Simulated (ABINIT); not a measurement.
# TiO2 (Rutile): G0W0 with ABINIT, start to end

How does a plane-wave GW calculation on TiO2 (Rutile) run from the first input to the gap?

Calculated with ABINIT 10.8.3; PBE and many-body steps on it, plane waves.

**The experiments to reproduce.**

- Gap 3.28 eV: optical bandgap after anatase to rutile transformation; spectroscopic ellipsometry; film (polycrystalline sol-gel film on Si(100), annealed at high temperature below 800 °C) (“Photocatalytic Performance of Sol-Gel Prepared TiO2 Thin Films Annealed at Various Temperatures”, 2023, pmc:10419699).

- Gap 3.03 eV: experimental band gap, quoted; bulk crystal (quoted in “Polaron-induced phonon localization and stiffening in rutile TiO2”, 2016, arxiv:1612.05679).

- Gap 3.09 ± 0.06 eV: optical gap from Tauc plot assuming indirect allowed transition; UV/vis diffuse reflectance, Kubelka-Munk and Tauc analysis; film (30 nm ALD shell on quartz particles, grown at 200 C, annealed in air at 500 C; rutile-rich with some anatase) on SiO2 (quartz particles) (“Defect-Mediated Crystallization of the Particulate TiO2 Photocatalyst Grown by Atomic Layer Deposition”, 2024, pmc:11726664).

- Gap 3.05 eV: band gap; bulk crystal (literature experimental value) (quoted in “Hydrogen related defects in titanium dioxide at the interface to palladium”, 2021, arxiv:2112.05953).

Most raw output is cut from this account.

### Step 1. The starting structure

It takes space group P4_2/mnm (No. 136, tetragonal). Conventional cell: a = 4.592 Å, b = 4.592 Å, c = 2.957 Å, α = 90.00°, β = 90.00°, γ = 90.00°. Nearest to Ti lie 6 O at 1.95 to 1.98 Å. Nearest to O lie 3 Ti at 1.95 to 1.98 Å. Farther neighbours and most contacts between anions are not listed.

Structure file:

```cif
data_structure
_symmetry_space_group_name_H-M 'P4_2/mnm'
_symmetry_Int_Tables_number 136
_cell_length_a 4.5922
_cell_length_b 4.5922
_cell_length_c 2.9574
_cell_angle_alpha 90.000
_cell_angle_beta 90.000
_cell_angle_gamma 90.000
_cell_volume 62.37
loop_
_atom_site_label
_atom_site_type_symbol
_atom_site_symmetry_multiplicity
_atom_site_Wyckoff_symbol
_atom_site_fract_x
_atom_site_fract_y
_atom_site_fract_z
_atom_site_occupancy
Ti1 Ti 2 a 0.00000 0.00000 0.00000 1
O1 O 4 f 0.30496 0.30496 0.00000 1
```

The cell and positions come from the Crystallography Open Database and are kept as given unless a step says otherwise.

### Step 2. Ground state

This step: ABINIT 10.8.3; DFT, PBE, plane waves, norm-conserving pseudopotentials.

The ground-state density comes first.

The input, run.abi:

```
acell 3*1.0 Angstrom
rprim 
  4.592200000000 0.000000000000 0.000000000000
  0.000000000000 4.592200000000 0.000000000000
  0.000000000000 0.000000000000 2.957400000000
ntypat 2
znucl 22 8
natom 6
typat 1 1 2 2 2 2
xred 
  0.000000000000 0.000000000000 0.000000000000
  0.500000000000 0.500000000000 0.500000000000
  0.304960000000 0.304960000000 0.000000000000
  0.195040000000 0.804960000000 0.500000000000
  0.695040000000 0.695040000000 0.000000000000
  0.804960000000 0.195040000000 0.500000000000
pp_dirpath "pseudos"
pseudos "Ti.upf, O.upf"
ecut 38
ngkpt 4 4 8
nshiftk 1
shiftk 0 0 0
kptopt 1
chksymbreak 0
nband 31
occopt 1
tolvrs 1e-10
nstep 60
prtwf 0
optforces 0
optstress 0
indata_prefix "in"
outdata_prefix "out"
tmpdata_prefix "tmp"
```

Started as:

```sh
OMP_NUM_THREADS=1 mpirun -n 4 abinit run.abi > log
```

Wall time 64 s (4 MPI ranks of Arm Neoverse V2, shared host); peak memory 0.36 GiB.

Numbers from this step:

* total energy: -5039.8207 eV
* gap: 1.917 eV
* k of the valence top: 0, 0, 0
* k of the conduction bottom: 0, 0, 0
* least direct gap: 1.917 eV

The gap is direct, at Γ.

### Step 3. Bands along the symmetry lines

The cheap functional maps the bands first; the places of the edges decide which points the dearer methods must see.

The input, run.abi:

```
acell 3*1.0 Angstrom
rprim 
  4.592200000000 0.000000000000 0.000000000000
  0.000000000000 4.592200000000 0.000000000000
  0.000000000000 0.000000000000 2.957400000000
ntypat 2
znucl 22 8
natom 6
typat 1 1 2 2 2 2
xred 
  0.000000000000 0.000000000000 0.000000000000
  0.500000000000 0.500000000000 0.500000000000
  0.304960000000 0.304960000000 0.000000000000
  0.195040000000 0.804960000000 0.500000000000
  0.695040000000 0.695040000000 0.000000000000
  0.804960000000 0.195040000000 0.500000000000
pp_dirpath "pseudos"
pseudos "Ti.upf, O.upf"
ecut 38
iscf -2
irdden 1
kptopt 0
nkpt 75
kpt 
  0.00000000 0.00000000 0.00000000
  0.00000000 0.06250000 0.00000000
  0.00000000 0.12500000 0.00000000
  0.00000000 0.18750000 0.00000000
  0.00000000 0.25000000 0.00000000
  0.00000000 0.31250000 0.00000000
  0.00000000 0.37500000 0.00000000
  0.00000000 0.43750000 0.00000000
  0.00000000 0.50000000 0.00000000
  0.06250000 0.50000000 0.00000000
  0.12500000 0.50000000 0.00000000
  0.18750000 0.50000000 0.00000000
  0.25000000 0.50000000 0.00000000
  0.31250000 0.50000000 0.00000000
  0.37500000 0.50000000 0.00000000
  0.43750000 0.50000000 0.00000000
  0.50000000 0.50000000 0.00000000
  0.43750000 0.43750000 0.00000000
  0.37500000 0.37500000 0.00000000
  0.31250000 0.31250000 0.00000000
  0.25000000 0.25000000 0.00000000
  0.18750000 0.18750000 0.00000000
  0.12500000 0.12500000 0.00000000
  0.06250000 0.06250000 0.00000000
  0.00000000 0.00000000 0.00000000
  0.00000000 0.00000000 0.06250000
  0.00000000 0.00000000 0.12500000
  0.00000000 0.00000000 0.18750000
  0.00000000 0.00000000 0.25000000
  0.00000000 0.00000000 0.31250000
  0.00000000 0.00000000 0.37500000
  0.00000000 0.00000000 0.43750000
  0.00000000 0.00000000 0.50000000
  0.00000000 0.06250000 0.50000000
  0.00000000 0.12500000 0.50000000
  0.00000000 0.18750000 0.50000000
  0.00000000 0.25000000 0.50000000
  0.00000000 0.31250000 0.50000000
  0.00000000 0.37500000 0.50000000
  0.00000000 0.43750000 0.50000000
  0.00000000 0.50000000 0.50000000
  0.06250000 0.50000000 0.50000000
  0.12500000 0.50000000 0.50000000
  0.18750000 0.50000000 0.50000000
  0.25000000 0.50000000 0.50000000
  0.31250000 0.50000000 0.50000000
  0.37500000 0.50000000 0.50000000
  0.43750000 0.50000000 0.50000000
  0.50000000 0.50000000 0.50000000
  0.43750000 0.43750000 0.50000000
  0.37500000 0.37500000 0.50000000
  0.31250000 0.31250000 0.50000000
  0.25000000 0.25000000 0.50000000
  0.18750000 0.18750000 0.50000000
  0.12500000 0.12500000 0.50000000
  0.06250000 0.06250000 0.50000000
  0.00000000 0.00000000 0.50000000
  0.00000000 0.50000000 0.00000000
  0.00000000 0.50000000 0.06250000
  0.00000000 0.50000000 0.12500000
  0.00000000 0.50000000 0.18750000
  0.00000000 0.50000000 0.25000000
  0.00000000 0.50000000 0.31250000
  0.00000000 0.50000000 0.37500000
  0.00000000 0.50000000 0.43750000
  0.00000000 0.50000000 0.50000000
  0.50000000 0.50000000 0.00000000
  0.50000000 0.50000000 0.06250000
  0.50000000 0.50000000 0.12500000
  0.50000000 0.50000000 0.18750000
  0.50000000 0.50000000 0.25000000
  0.50000000 0.50000000 0.31250000
  0.50000000 0.50000000 0.37500000
  0.50000000 0.50000000 0.43750000
  0.50000000 0.50000000 0.50000000
istwfk *1
nband 31
nbdbuf 2
tolwfr 1e-08
nstep 40
prtwf 0
prtvol 0
indata_prefix "in"
outdata_prefix "out"
tmpdata_prefix "tmp"
```

Wall time 81 s (4 MPI ranks); peak memory 0.43 GiB.

This step gave:

```yaml
gap: 1.917 eV
k_of_the_valence_top: 0, 0, 0
k_of_the_conduction_bottom: 0, 0, 0
least_direct_gap: 1.917 eV
```

The gap is 1.917 eV, as in the run before at this level.

Electronic bands along the path, in eV, zero at the top of the highest filled band:

```csv
point,band 21,band 22,band 23,band 24,band 25,band 26,band 27,band 28
Γ,-0.71,-0.45,-0.45,0.00,1.92,2.22,2.45,2.55
halfway,-1.43,-1.07,-0.82,-0.23,2.21,2.54,2.77,2.84
X,-1.64,-1.64,-0.74,-0.74,2.59,2.59,3.06,3.06
halfway,-1.48,-1.48,-1.08,-1.08,2.32,2.32,2.81,2.81
M,-1.31,-1.31,-1.06,-1.06,1.96,1.96,2.57,2.57
halfway,-1.73,-1.15,-1.12,-0.40,1.99,2.56,2.63,3.07
Γ,-0.71,-0.45,-0.45,0.00,1.92,2.22,2.45,2.55
halfway,-1.78,-1.48,-1.48,-0.46,2.27,2.60,2.87,3.18
Z,-2.35,-2.35,-1.42,-1.42,3.01,3.01,3.21,3.21
halfway,-1.78,-1.78,-1.61,-1.61,2.49,2.49,3.23,3.23
R,-2.04,-2.04,-1.03,-1.03,1.95,1.95,3.24,3.24
halfway,-1.52,-1.52,-0.88,-0.88,2.21,2.21,3.25,3.25
A,-1.27,-1.27,-0.68,-0.68,2.63,2.63,3.26,3.26
halfway,-1.83,-1.56,-1.38,-1.18,2.14,2.81,3.23,3.24
Z,-2.35,-2.35,-1.42,-1.42,3.01,3.01,3.21,3.21
jump to X,-1.64,-1.64,-0.74,-0.74,2.59,2.59,3.06,3.06
halfway,-1.97,-1.97,-0.85,-0.85,2.60,2.60,3.23,3.23
R,-2.04,-2.04,-1.03,-1.03,1.95,1.95,3.24,3.24
jump to M,-1.31,-1.31,-1.06,-1.06,1.96,1.96,2.57,2.57
halfway,-1.78,-1.78,-1.36,-1.36,2.73,2.73,2.93,2.93
A,-1.27,-1.27,-0.68,-0.68,2.63,2.63,3.26,3.26
```

### Step 4. Empty states on the mesh, 4×4×4 mesh, 100 bands

The sums over transitions need many empty states on a uniform mesh; this step solves for them.

The input, run.abi:

```
acell 3*1.0 Angstrom
rprim 
  4.592200000000 0.000000000000 0.000000000000
  0.000000000000 4.592200000000 0.000000000000
  0.000000000000 0.000000000000 2.957400000000
ntypat 2
znucl 22 8
natom 6
typat 1 1 2 2 2 2
xred 
  0.000000000000 0.000000000000 0.000000000000
  0.500000000000 0.500000000000 0.500000000000
  0.304960000000 0.304960000000 0.000000000000
  0.195040000000 0.804960000000 0.500000000000
  0.695040000000 0.695040000000 0.000000000000
  0.804960000000 0.195040000000 0.500000000000
pp_dirpath "pseudos"
pseudos "Ti.upf, O.upf"
ecut 38
ngkpt 4 4 4
nshiftk 1
shiftk 0 0 0
kptopt 1
chksymbreak 0
iscf -2
irdden 1
istwfk *1
nband 100
nbdbuf 8
tolwfr 1e-09
nstep 60
prtvol 0
indata_prefix "in"
outdata_prefix "out"
tmpdata_prefix "tmp"
```

Run time: 57 s. Hardware: 4 MPI ranks; peak memory 0.42 GiB.

This step gave:

```yaml
gap: 1.917 eV
k_of_the_valence_top: 0, 0, 0
k_of_the_conduction_bottom: 0, 0, 0
least_direct_gap: 1.917 eV
k_points_computed: 18
lowest_point_of_the_top_converged_band_above_the_valence_top: 50.2096 eV
```

On this mesh the gap is 1.917 eV.

### Step 5. Screening, 4×4×4 mesh, 92 bands, screening to 103.4 eV

The RPA dielectric matrix is built and inverted for each q.

This step: RPA screening on PBE, plane waves, norm-conserving pseudopotentials.

Edit run.abi of step 4 so:

```diff
@@ -24,10 +24,11 @@
 chksymbreak 0
-iscf -2
-irdden 1
 istwfk *1
-nband 100
-nbdbuf 8
-tolwfr 1e-09
-nstep 60
-prtvol 0
+occopt 1
+irdwfk 1
+optdriver 3
+nband 92
+ecuteps 3.8
+inclvkb 2
+awtr 1
+symchi 1
 indata_prefix "in"
```

Run time: 2.3 min. Hardware: 4 MPI ranks; peak memory 1.8 GiB; 9.2 min of CPU time.

Numbers from this step:

```yaml
eps_infinity_with_local_fields_on_this_mesh_along_the_program_s_q_direction: 8.610
the_same_without_local_fields: 8.952
plasma_frequency: 32.58 eV
plane_waves_in_the_screening_matrix: 145
```

Local fields lower ε∞ by 4 %. On a Γ-centred mesh this coarse the value itself is usually too large, while a short band sum pulls it down.

### Step 6. Self-energy, 4×4×4 mesh, 92 bands, screening to 103.4 eV

The self-energy is evaluated for the states that the input lists, and the levels follow from it, in one-shot runs by the linearised quasiparticle equation.

This step: G0W0 on PBE, plane waves, norm-conserving pseudopotentials.

Edit run.abi of step 5 so:

```diff
@@ -27,8 +27,15 @@
 irdwfk 1
-optdriver 3
+optdriver 4
 nband 92
+gwcalctyp 0
+ecutsigx 38
+symsigma 1
+nkptgw 1
+kptgw 
+  0.0000000000 0.0000000000 0.0000000000
+bdgw 
+  22 26
 ecuteps 3.8
-inclvkb 2
-awtr 1
-symchi 1
+irdscr 1
+ppmodel 1
 indata_prefix "in"
```

It took 5.2 s on 4 MPI ranks; peak memory 1.1 GiB.

Numbers from this step:

```
G0W0 gap on the points computed              : 3.385 eV
starting gap on the mesh                     : 1.917 eV
k of the valence top                         : 0, 0, 0
k of the conduction bottom                   : 0, 0, 0
Z at the valence top                         : 0.767
Z at the conduction bottom                   : 0.782
least direct G0W0 gap on the computed points : 3.385 eV
```

The gap on the mesh goes from 1.92 eV to 3.38 eV, a correction of +1.47 eV.

Limits: finite bands, cutoff and mesh; coarse k mesh. v1 is the top filled band, c1 the lowest empty one. The levels before and after the correction (eV, zero at the valence-band top of each column):

```
           conduction bottom  valence top
Kohn-Sham               1.92         0.00
     G0W0               3.38         0.00
```

|  | level | energy (eV) |
| --- | --- | --- |
| Kohn-Sham | Γ v3-v2 | -0.452 |
| Kohn-Sham | Γ v1 | 0.000 |
| Kohn-Sham | Γ c1 | 1.917 |
| Kohn-Sham | Γ c2 | 2.219 |
| G0W0 | Γ v3-v2 | -0.474 |
| G0W0 | Γ v1 | 0.000 |
| G0W0 | Γ c1 | 3.385 |
| G0W0 | Γ c2 | 3.584 |

### Step 7. Where the time went

Times are wall times on 4 MPI ranks of Arm Neoverse V2, shared host, good to a factor of about two.

| step | time | share | memory (GiB) |
| --- | --- | --- | --- |
| ground state | 64 s | 18 % | 0.36 |
| bands along the symmetry lines | 81 s | 24 % | 0.43 |
| empty states on the mesh | 57 s | 17 % | 0.42 |
| screening | 2.3 min | 40 % | 1.8 |
| self-energy | 5.2 s | 1 % | 1.1 |

### Step 8. Outcome

* PBE gap: 1.92 eV, direct
* G0W0 gap on the mesh: 3.38 eV
* GW settings: 4×4×4 mesh, 92 bands, screening to 103.4 eV, Godby-Needs plasmon pole
* known limits: not at the basis limit; coarse k mesh

In words: G0W0 moves the gap on the mesh from 1.92 eV to 3.38 eV (+1.47 eV), with Z of 0.77 and 0.78 at the edges. Local fields lower the RPA ε∞ on this mesh from 8.95 to 8.61; a Γ-centred mesh this coarse tends to raise both, most where the direct gap is narrow, while a short band sum lowers them. Only 1 of the mesh's irreducible points was corrected, so a valley elsewhere could overtake. The dearest step here is «screening». Against experiment, by G0W0@PBE: the gap of 3.38 eV lies +0.10 eV from the measured 3.28 eV (optical, 2023); the gap of 3.38 eV lies +0.35 eV from the measured 3.03 eV (kind not stated, quoted 2016); the gap of 3.38 eV lies +0.29 eV from the measured 3.09 ± 0.06 eV (indirect, on SiO2 (quartz particles), 2024); the gap of 3.38 eV lies +0.33 eV from the measured 3.05 eV (kind not stated, quoted 2021). An exciton line or allowed optical edge lies below the quasiparticle gap by the binding energy; a forbidden edge can push the onset above it. The calculation has static nuclei and no excitons; a measured gap holds zero-point and thermal motion, which mostly lowers it. Bands and cutoff are finite, so the gap is not at the basis limit. The miss can reach some tenths of an eV and take either sign; the mesh is an error of its own. In the G0W0 run levels were corrected at 1 k point alone, so a gap called «on the mesh» is the least over those, and an edge elsewhere would be missed. The 4×4×4 mesh is coarse for this cell, which bears on the long-range parts of exchange and screening.

[Paths, hosts, dates, memory and timing lines, banners, echoed tables and standing remarks are left out of the program output.]

[Logs are printed without paths, hosts, clocks, repeated set-up lines and the standing remarks that a program may print on its own settings, such as how far it seeks lower states.]

[Runs of the session that timed out or met a known fault of the program may be left out.]

[Hosts, paths, dates, database ids (printed as entryN), source tags and the programs' standing remarks are cut or masked in the printed files.]

[G0W0 gaps are taken among the corrected bands and points alone; a level outside them can change the order at an edge.]

[Where the unnamed code stands beside ABINIT at settings called matched, ABINIT's density can come from a denser mesh and the files from another edition; pairs whose starting gaps differed by over 0.03 eV were left out, so agreement reads better than it is.]
